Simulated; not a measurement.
# GaN (Fm-3m): phonons and vibrational spectra

Task: relax GaN (Fm-3m), then find its harmonic phonons.

Main program and level: unnamed code; DFT LDA, scalar-relativistic, plane waves, norm-conserving pseudopotentials.

This is a report of a sequence of runs, with most program output left out.

## Step 1: Starting point

It takes space group Fm-3m (No. 225, cubic). The conventional cell has a = 4.270 Å, b = 4.270 Å, c = 4.270 Å, α = 90.00°, β = 90.00°, γ = 90.00°. Ga has 6 N at 2.14 Å nearest. N has 6 Ga at 2.14 Å nearest. Farther neighbours and most contacts between anions are not listed.

Coordinates:

```
Ga N
1.0
     0.00000    2.13524    2.13524
     2.13524    0.00000    2.13524
     2.13524    2.13524    0.00000
Ga N
1 1
Direct
  0.00000 0.00000 0.00000
  0.50000 0.50000 0.50000
```

## Step 2: Coarse relaxation

A rough relaxation comes first, because large forces or stress need no tight tolerances yet.

input.yaml

```yaml
crystal:
  lattice:
    - [0.0, 2.135235, 2.135235]
    - [2.135235, 0.0, 2.135235]
    - [2.135235, 2.135235, 0.0]
  atoms:
    - { symbol: Ga, position: [0.0, 0.0, 0.0] }
    - { symbol: "N", position: [0.5, 0.5, 0.5] }
kpoints:
  mp_grid: { grid: [8, 8, 8] }
hamiltonian:
  xc: lda
  pseudopotentials: { kind: nc }
scf:
  occupations: { method: gaussian, width: 0.1 }
output:
  forces: true
  stress: true
  eigenvalues: true
relax:
  adjacent_minimum: "off"
  f_tol: 0.05
  max_steps: 80
  cell: { stress_tol: 0.5 }
```

Launch:

```
$ dft run input.yaml --threads 4 --pin off --max-ram 10240MiB --backend cpu --events-out ev --progress --plain --runs-dir out
```

It took 2.4 s on 4 threads of Arm Neoverse V1, shared host; peak memory 0.31 GiB.

Relaxation path:

```csv
step,energy less that of the first step (eV),largest force component (eV/Å),pressure (GPa),volume (Å³)
1,0.0000,0.0000,-13.86,19.47
2,-0.0494,0.0000,-5.34,18.66
3,-0.0564,0.0000,0.77,18.19
4,-0.0565,0.0000,0.00,18.25
5*,-0.0564,0.0000,0.00,18.25
```

Relaxation steps marked * repeat the geometry before them on a plane-wave basis chosen anew for their cell, so energy and pressure can jump there.

Forces are held to the 48 operations that the run works with; a distortion that breaks them can't arise in this run.

```csv
"conventional cell, symmetrised",before,after,change
a (Å),4.270,4.179,-2.1 %
b (Å),4.270,4.179,-2.1 %
c (Å),4.270,4.179,-2.1 %
volume (Å³/atom),9.74,9.12,-6.3 %
```

The relaxed structure:

```cif
data_structure
_symmetry_space_group_name_H-M 'P 1'
_symmetry_Int_Tables_number 1
_cell_length_a 2.9551
_cell_length_b 2.9551
_cell_length_c 2.9551
_cell_angle_alpha 60.000
_cell_angle_beta 60.000
_cell_angle_gamma 60.000
_cell_volume 18.25
loop_
_atom_site_label
_atom_site_type_symbol
_atom_site_fract_x
_atom_site_fract_y
_atom_site_fract_z
_atom_site_occupancy
Ga1 Ga 0.00000 0.00000 0.00000 1
N2 N 0.50000 0.50000 0.50000 1
```

Numbers from this step:

| Quantity | Value |
| --- | --- |
| pressure | -0.003978 GPa |
| volume per atom | 9.124 Å³ |
| gap on the k-mesh | 0.6384 eV |
| direct gap on mesh | 3.249 eV |

In this step the volume went from 9.74 to 9.12 Å³/atom.

## Step 3: Bringing the structure to rest

Harmonic phonons are second derivatives at a point where the forces vanish, and they are wanted at zero stress, so atoms and cell are relaxed first.

input.yaml

```yaml
crystal:
  lattice:
    - [0.0, 2.0895666501, 2.0895666501]
    - [2.0895666501, 0.0, 2.0895666501]
    - [2.0895666501, 2.0895666501, 0.0]
  atoms:
    - { symbol: Ga, position: [0.0, 0.0, 0.0] }
    - { symbol: "N", position: [0.5, 0.5, 0.5] }
kpoints:
  mp_grid: { grid: [10, 10, 10] }
hamiltonian:
  xc: lda
  pseudopotentials: { kind: nc }
scf:
  occupations: { method: gaussian, width: 0.02 }
output:
  forces: true
  stress: true
  eigenvalues: true
  write_density: true
  write_potential: true
  elf: true
  volumetric_format: npy
relax:
  adjacent_minimum: "off"
  f_tol: 0.005
  max_steps: 80
  cell: { stress_tol: 0.05 }
```

It took 1.8 s on 4 threads; peak memory 0.33 GiB.

Little changed from the start: no atom moved by 0.005 Å and no cell edge by 0.1 %.

Numbers from this step:

```
pressure           : 0.02666 GPa
gap on the k-mesh  : 0.6485 eV
direct gap on mesh : 3.250 eV
```

Electrostatic potential energy in the ac plane of the conventional cell at fractional y = 0.000, with atoms of Ga and N within 0.2 Å of it. With pseudopotentials it is smooth inside the atoms' cores, unlike the true potential.

Values in eV, 14 rows by 14 columns, each cell a mean:
```
-55 -35 -10   7  11  -5 -44 -55 -25   6  11   1 -21 -47
-26 -15   1  11  14   9  -5 -10   2  13  14   7  -6 -21
 -1   4  10  14  15  14  11  10  13  15  15  13   7   1
 10  12  15  15  14  11   7   6   9  13  15  15  14  11
  3   9  14  15  10   1 -10 -13  -5   6  13  15  13   6
-35 -11   9  12   4 -15 -35 -42 -27  -5   9  13   2 -25
-64 -35   3  10  -1 -26 -55 -62 -42 -13   6  10 -10 -55
-55 -25   6  11   1 -21 -47 -55 -35 -10   7  11  -5 -44
-10   2  13  14   7  -6 -21 -26 -15   1  11  14   9  -5
 10  13  15  15  13   7   1  -1   4  10  14  15  14  11
  6   9  13  15  15  14  11  10  12  15  15  14  11   7
-13  -5   6  13  15  13   6   3   9  14  15  10   1 -10
-42 -27  -5   9  13   2 -25 -35 -11   9  12   4 -15 -35
-62 -42 -13   6  10 -10 -55 -64 -35   3  10  -1 -26 -55
```
Columns run along a (4.2 Å; values clipped at the 3rd and 97th percentile), rows up along c (4.2 Å), edges of the conventional cell, whose origin can differ from the input's. Atoms in or near the plane, at fractional coordinates: Ga at (0.00, 0.00), Ga at (0.50, 0.50), N at (0.50, 0.00), N at (0.00, 0.50).

ELF in the ac plane of the conventional cell at fractional y = 0.000, with atoms of Ga and N within 0.2 Å of it. It is the smooth field of the valence electrons, not physical close to the nuclei.

Values, 14 rows by 14 columns, each cell a mean:
```
0.17 0.39 0.22 0.28 0.66 0.77 0.50 0.36 0.69 0.78 0.48 0.19 0.33 0.26
0.36 0.27 0.15 0.25 0.54 0.75 0.77 0.77 0.79 0.68 0.39 0.17 0.20 0.33
0.19 0.18 0.17 0.18 0.33 0.54 0.66 0.68 0.61 0.44 0.23 0.16 0.17 0.19
0.50 0.46 0.33 0.19 0.18 0.25 0.28 0.28 0.26 0.21 0.16 0.23 0.39 0.48
0.78 0.74 0.59 0.33 0.17 0.15 0.22 0.25 0.19 0.15 0.21 0.44 0.68 0.78
0.59 0.74 0.74 0.46 0.18 0.27 0.39 0.32 0.35 0.19 0.26 0.61 0.79 0.69
0.12 0.59 0.78 0.50 0.19 0.36 0.17 0.06 0.32 0.25 0.28 0.68 0.77 0.36
0.36 0.69 0.78 0.48 0.19 0.33 0.26 0.17 0.39 0.22 0.28 0.66 0.77 0.50
0.77 0.79 0.68 0.39 0.17 0.20 0.33 0.36 0.27 0.15 0.25 0.54 0.75 0.77
0.68 0.61 0.44 0.23 0.16 0.17 0.19 0.19 0.18 0.17 0.18 0.33 0.54 0.66
0.28 0.26 0.21 0.16 0.23 0.39 0.48 0.50 0.46 0.33 0.19 0.18 0.25 0.28
0.25 0.19 0.15 0.21 0.44 0.68 0.78 0.78 0.74 0.59 0.33 0.17 0.15 0.22
0.32 0.35 0.19 0.26 0.61 0.79 0.69 0.59 0.74 0.74 0.46 0.18 0.27 0.39
0.06 0.32 0.25 0.28 0.68 0.77 0.36 0.12 0.59 0.78 0.50 0.19 0.36 0.17
```
Columns run along a (4.2 Å), rows up along c (4.2 Å), edges of the conventional cell, whose origin can differ from the input's. Atoms in or near the plane, at fractional coordinates: Ga at (0.00, 0.00), Ga at (0.50, 0.50), N at (0.50, 0.00), N at (0.00, 0.50).

Valence density in the ac plane of the conventional cell at fractional y = 0.000, with atoms of Ga and N within 0.2 Å of it. It is the smooth field of the valence electrons, not physical close to the nuclei.

Values in e/Å³, 14 rows by 14 columns, each cell a mean:
```
 8 10  2  1  1  2  3  3  3  1  1  1  5 10
 7  3  1  0  0  1  2  2  1  1  0  0  1  5
 1  1  0  0  0  0  1  1  1  0  0  0  0  1
 1  0  0  0  0  0  1  1  0  0  0  0  0  1
 1  1  1  0  0  1  2  3  1  0  0  0  1  1
 3  2  1  0  1  3 10 10  7  1  0  1  1  3
 2  3  1  1  1  7  8  2 10  3  1  1  2  3
 3  3  1  1  1  5 10  8 10  2  1  1  2  3
 2  1  1  0  0  1  5  7  3  1  0  0  1  2
 1  1  0  0  0  0  1  1  1  0  0  0  0  1
 1  0  0  0  0  0  1  1  0  0  0  0  0  1
 3  1  0  0  0  1  1  1  1  1  0  0  1  2
10  7  1  0  1  1  3  3  2  1  0  1  3 10
 2 10  3  1  1  2  3  2  3  1  1  1  7  8
```
Columns run along a (4.2 Å), rows up along c (4.2 Å), edges of the conventional cell, whose origin can differ from the input's. Atoms in or near the plane, at fractional coordinates: Ga at (0.00, 0.00), Ga at (0.50, 0.50), N at (0.50, 0.00), N at (0.00, 0.50).

In this step the volume went from 9.12 to 9.12 Å³/atom.

## Step 4: Tight relaxation

Phonons need a cell at rest on their own settings, so the relaxation is repeated with tight tolerances on forces and stress, using the mesh and the filling of the phonon run that follows.

input.yaml, the sections that differ from step 3:

```yaml
kpoints:
  mp_grid: { grid: [12, 12, 12] }
scf:
  occupations: { method: fixed }
output:
  forces: true
  stress: true
  eigenvalues: true
relax:
  adjacent_minimum: "off"
  f_tol: 0.001
  max_steps: 60
  cell: { stress_tol: 0.01 }
# crystal, hamiltonian: as in step 3
```

It took 4 s on 4 threads; peak memory 0.36 GiB.

Little changed from the start: no atom moved by 0.005 Å and no cell edge by 0.1 %.

This step gave:

- pressure: 4.16e-4 GPa
- gap on the k-mesh: 0.6160 eV
- volume per atom: 9.125 Å³
- direct gap on mesh: 3.248 eV

The forces vanish by symmetry and the pressure is 0.000 GPa, within the tolerances set. The cell now holds 9.12 Å³/atom.

## Step 5: Zone-centre response

The zone centre comes first: it holds the modes that light can see, as far as symmetry allows. The response to a homogeneous field gives the Born charges and the dielectric tensor, and its change with displacement the Raman tensors.

input.yaml, the sections that differ from step 4:

```yaml
crystal:
  lattice:
    - [0.0, 2.0896594953, 2.0896594953]
    - [2.0896594953, 0.0, 2.0896594953]
    - [2.0896594953, 2.0896594953, 0.0]
  atoms:
    - { symbol: Ga, position: [0.0, 0.0, 0.0] }
    - { symbol: "N", position: [0.5, 0.5, 0.5] }
output:
  eigenvalues: true
phonons:
  method: dfpt
  dielectric: true
  rigid_motions: translations
  raman: true
# kpoints, hamiltonian, scf: as in step 4
# relax: removed
```

Elapsed: 2.3 min, on 4 threads; peak memory 1.6 GiB.

This step gave:

| Item | Value |
| --- | --- |
| sum-rule residual before enforcement | 7.88e-4 eV/Å² |
| miss of the charge sum rule | 5.98e-4 e |
| estimated error of the dielectric tensor | 0.02114 |
| estimated error of the Born charges | 0.01401 e |
| point group | m-3m |
| highest optical mode at the zone centre (no LO-TO term) | 249.4 cm⁻¹ |
| lowest optical zone-centre mode | 249.4 cm⁻¹ |
| mean high-frequency dielectric constant | 8.012 |
| largest Born charge (third of the trace) | 3.593 e |
| mean static dielectric constant | 55.97 |
| top of the zone-centre spectrum with the field | 659.3 cm⁻¹ |

Without the LO-TO term. Patterns of degenerate modes are one choice out of their space. Modes at Γ, with each element's share of the kinetic energy:

```csv
mode,frequency (cm⁻¹),symmetry,Ga %,N %
1,0.0,acoustic,83,17
2,0.0,acoustic,83,17
3,0.0,acoustic,83,17
4,249.4,T1u,17,83
5,249.4,T1u,17,83
6,249.4,T1u,17,83
```

Displacements in mode 5 (249.4 cm⁻¹), the largest set to 1:
```
Ga1  0.00  0.00 -0.20
N2   0.00  0.00  1.00
```

Optical modes at the zone centre, without and with the macroscopic field of the longitudinal modes; each column is sorted by frequency, so a row need not hold one and the same mode. Modes with and without the field, by row:

```csv
rank among optical modes,no field (cm⁻¹),"q along (1, 0, 0) (cm⁻¹)"
1,249.4,249.4
2,249.4,249.4
3,249.4,659.3
```

Born charge (rows field, columns displacement) (e), principal values of the symmetric part by kind of site:

```csv
atom,atoms with these values,low,middle,high,mean
Ga1,1,3.59,3.59,3.59,3.59
N2,1,-3.59,-3.59,-3.59,-3.59
```

In full for N2:

```
-3.59  0.00  0.00
 0.00 -3.59  0.00
 0.00  0.00 -3.59
```

High-frequency dielectric tensor:

```
8.01 0.00 0.00
0.00 8.01 0.00
0.00 0.00 8.01
```

Static dielectric tensor (ions relaxed, fixed cell):

```
55.97  0.00  0.00
 0.00 55.97  0.00
 0.00  0.00 55.97
```

Transverse modes. Lines of the infrared spectrum (strongest = 100):

```csv
position (cm⁻¹),label,relative intensity
249,T1u,100
```

Before it was imposed, the acoustic sum rule was missed by 7.9e-4 eV/Å² and the charge sum rule by 6.0e-4 e. Small misses are needed for a sound result but don't prove that mesh and cutoff are converged. The lowest optical mode is real, 249 cm⁻¹.

## Step 6: The dispersion

Stability and thermal properties need the whole zone. Linear response on a 4×4×4 q mesh gives force constants as far as a supercell of that size would, and the tensors from the zone-centre run are typed in so that the long-range dipole term is interpolated apart.

input.yaml, the sections that differ from step 5:

```yaml
phonons:
  method: dfpt
  qmesh: [4, 4, 4]
  temperatures: { t_max: 1000, t_step: 50 }
  qpath:
    path:
      - [[0.0, 0.0, 0.0], [0.5, 0.0, 0.5], [0.625, 0.25, 0.625]]
      - [[0.375, 0.375, 0.75], [0.0, 0.0, 0.0], [0.5, 0.5, 0.5], [0.5, 0.25, 0.75], [0.5, 0.0, 0.5]]
    npoints: 10
  non_analytic_term:
    high_frequency_dielectric_tensor: [[8.0117, 0.0, 0.0], [0.0, 8.0117, 0.0], [0.0, 0.0, 8.0117]]
    born_effective_charges:
      - { species: Ga, tensor: [[3.593, 0.0, 0.0], [0.0, 3.593, 0.0], [0.0, 0.0, 3.593]] }
      - { species: "N", tensor: [[-3.593, 0.0, 0.0], [0.0, -3.593, 0.0], [0.0, 0.0, -3.593]] }
    source: "zone-centre run at this cell"
# crystal, kpoints, hamiltonian, scf, output: as in step 5
```

The job ended after 3.6 min (4 threads; peak memory 3.6 GiB).

This step gave:

- sum-rule residual before enforcement: 1.83e-5 eV/Å²
- lowest frequency on the path: 0 cm⁻¹
- highest frequency on the path or at a solved wavevector: 661.1 cm⁻¹
- mean frequency: 327.2 cm⁻¹
- Debye temperature (second moment): 682 K
- logarithmic mean frequency: 287 cm⁻¹
- lowest mode on the q mesh (acoustic modes at Γ apart): 117.8 cm⁻¹
- zero-point energy per atom: 60.84 meV
- heat capacity at 300 K: 19.97 J/(mol atoms K)
- vibrational entropy at 300 K: 19.80 J/(mol atoms K)

Frequencies (cm⁻¹) solved at each irreducible wavevector; negative means imaginary. Frequencies by wavevector, by row:

```csv
q in reciprocal lattice units,star,mode 1,mode 2,mode 3,mode 4,mode 5,mode 6
0 0 0,1,0,0,0,249.4,249.4,249.4
0 0 0.25,8,117.8,117.8,254.3,254.3,265.9,660.4
0 0 -0.5,4,155,155,188.5,188.5,377.8,649.6
0 0.25 0.25,6,136.7,136.7,227.5,370.2,370.2,624.2
0 0.25 -0.5,24,161.9,194.1,279.1,354.7,462.1,611.9
0 0.25 -0.25,12,148.1,190.3,230.3,291.5,482.5,624.3
0 -0.5 -0.5,3,166.8,166.8,258.3,427,427,586.6
0.25 -0.5 -0.25,6,212.2,222.7,222.7,490.4,534.5,534.5
```

Interpolated from a 4×4×4 q mesh, with the LO-TO term (at Γ the limit along the path; where Γ stands inside the path, tables give the limit on arrival). The phonon branches at the labelled points (cm⁻¹):

```csv
point,branch 1,branch 2,branch 3,branch 4,branch 5,branch 6
Γ,0,0,0,249,249,659
halfway,137,137,228,370,370,624
X,167,167,258,427,427,587
halfway,169,192,253,413,473,583
U,172,238,239,368,554,569
jump to K,172,238,239,368,554,569
halfway,121,167,219,269,405,636
Γ,0,0,0,249,249,659
halfway,118,118,254,254,266,660
L,155,155,188,188,378,650
halfway,168,191,300,317,449,627
W,212,223,223,490,534,534
halfway,188,192,249,459,463,577
X,167,167,258,427,427,587
```

Tetrahedra on a 28×28×28 mesh, mean over bins of 10 cm-1. Interpolated from a 4×4×4 q mesh. Phonon density of states against wavenumber; read off at these points:

```csv
wavenumber (cm⁻¹),phonon density of states (1/cm⁻¹/cell)
5,0
35,1.5e-4
65,6.9e-4
95,0.00237
135,0.0121
165,0.0340
195,0.0156
225,0.0105
255,0.0268
285,0.0134
315,0.0115
355,0.0073
375,0.00925
385,0.00765
415,0.00841
445,0.00649
475,0.00536
505,0.00458
535,0.00282
575,0.005
605,0.00969
635,0.0150
645,0.0157
665,1.7e-4
```

(Continued in part 2 of 2.)

[Logs are printed without paths, hosts, clocks, repeated set-up lines and the standing remarks that a program may print on its own settings, such as how far it seeks lower states.]

[Hosts, paths, dates, database ids (printed as entryN), source tags and the programs' standing remarks are cut or masked in the printed files.]
